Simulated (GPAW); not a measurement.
Consider CaCd2P2 (P-3m1).

```xyz
5
Lattice="4.2770 0.0000 0.0000 -2.1385 3.7040 0.0000 0.0000 0.0000 7.0310" Properties=species:S:1:pos:R:3 pbc="T T T"
Cd    2.1385    1.2347    2.5530
Cd    0.0000    2.4693    4.4780
Ca    0.0000    0.0000    0.0000
P     2.1385    1.2347    5.3400
P     0.0000    2.4693    1.6910
```

Absorber: atom 4, with 3 Cd at 2.62 Å, 1 Cd at 2.79 Å and 3 Ca at 2.99 Å (7-fold, site symmetry 3m). Method: GPAW, LDA, full core hole (charged cell), 15-atom cell with 7.4 Å between holes, 4×4×4 k points, dipole transitions, Gaussian full width 0.9 eV up to 4 eV, rising linearly to 3.5 eV at 25 eV.

What does the P K edge look like?

Main maxima up to 24 eV above the zero (height): 1.8 eV (1.59), 5.4 eV (2.06), 11.8 eV (0.87) and 23.6 eV (1.19). A K edge sees empty p states on the absorber. The total-energy difference plus the lowest empty eigenvalue puts the zero at 2146.07 eV. One term is added: -15.84 eV, since the hole is spin-paired here and a spin-polarised one costs that much less in the free atom (computed apart). The photon energy is then 2130.23 eV. The functional and the charged cell's background leave an error in such absolute values: in the free atom LDA prices this hole 8.5 eV below PBE (computed apart), and PBE is itself good to a few eV.

The P K spectrum (energy from the lowest empty level; intensity scaled to a mean of 1 over the first 20 eV; polarised curves are means over the symmetry-equivalent atoms):

| E (eV) | isotropic | ε ⊥ c | ε ∥ c |
| --- | --- | --- | --- |
| -2.00 | 0.00 | 0.00 | 0.00 |
| -1.25 | 0.00 | 0.00 | 0.00 |
| -0.50 | 0.00 | 0.00 | 0.01 |
| 0.25 | 0.10 | 0.06 | 0.19 |
| 1.00 | 1.03 | 0.77 | 1.54 |
| 1.75 | 1.59 | 1.69 | 1.39 |
| 2.50 | 1.49 | 1.52 | 1.43 |
| 3.25 | 1.38 | 1.46 | 1.23 |
| 4.00 | 1.39 | 1.43 | 1.32 |
| 4.75 | 1.69 | 1.61 | 1.86 |
| 5.50 | 2.05 | 2.16 | 1.83 |
| 6.25 | 1.54 | 1.73 | 1.16 |
| 7.00 | 1.19 | 1.35 | 0.88 |
| 7.75 | 0.98 | 1.06 | 0.83 |
| 8.50 | 0.90 | 0.90 | 0.88 |
| 9.25 | 0.77 | 0.68 | 0.94 |
| 10.00 | 0.74 | 0.65 | 0.93 |
| 10.75 | 0.81 | 0.77 | 0.88 |
| 11.50 | 0.86 | 0.86 | 0.86 |
| 12.25 | 0.86 | 0.89 | 0.79 |
| 13.00 | 0.81 | 0.86 | 0.71 |
| 13.75 | 0.80 | 0.84 | 0.72 |
| 14.50 | 0.80 | 0.81 | 0.80 |
| 15.25 | 0.78 | 0.75 | 0.82 |
| 16.00 | 0.73 | 0.71 | 0.77 |
| 16.75 | 0.70 | 0.69 | 0.71 |
| 17.50 | 0.67 | 0.67 | 0.67 |
| 18.25 | 0.66 | 0.66 | 0.67 |
| 19.00 | 0.67 | 0.66 | 0.69 |
| 19.75 | 0.73 | 0.71 | 0.76 |
| 20.50 | 0.83 | 0.81 | 0.87 |
| 21.25 | 0.96 | 0.94 | 1.00 |
| 22.00 | 1.08 | 1.06 | 1.13 |
| 22.75 | 1.16 | 1.14 | 1.21 |
| 23.50 | 1.19 | 1.17 | 1.24 |
| 24.25 | 1.18 | 1.16 | 1.23 |
| 25.00 | 1.15 | 1.12 | 1.20 |
| 25.75 | 1.11 | 1.09 | 1.17 |
| 26.50 | 1.08 | 1.06 | 1.13 |
| 27.25 | 1.04 | 1.03 | 1.06 |
| 28.00 | 0.98 | 0.99 | 0.96 |
| 28.75 | 0.90 | 0.93 | 0.86 |
| 29.50 | 0.82 | 0.85 | 0.76 |
| 30.25 | 0.76 | 0.79 | 0.70 |

The mesh is coarse (0.26 Å⁻¹ between points), so small maxima may be mesh ripples. The structure is a published determination, not relaxed.

Wall times of the underlying runs (GPAW, LDA, CaCd2P2, cutoff 430 eV), all on 4 MPI ranks of Arm Neoverse V2, shared host:

| run | atoms | k-mesh | spectrum's k-mesh | empty bands | core hole | wall time |
| --- | --- | --- | --- | --- | --- | --- |
| SCF | 5 | 7×7×4 | – | – | – | 21 s |
| core-level spectrum | 15 | 3×3×3 | 4×4×4 | 201 | FCH | 10 min |

[Banner, clock and machine lines of the logs are left out without a mark of their own.]

[Logs are printed without paths, hosts, clocks, repeated set-up lines and the standing remarks that a program may print on its own settings, such as how far it seeks lower states.]

[Hosts, paths, dates, database ids (printed as entryN), source tags and the programs' standing remarks are cut or masked in the printed files.]

[Lists of maxima count a maximum above −3 eV only where it reaches 4 % of the highest in the window and stands out from its surroundings by 2 % of it (1.5 % where it reaches 55 %); shoulders and weaker maxima are passed over, and of the rest the first, up to two pre-edge ones and the few strongest are named.]
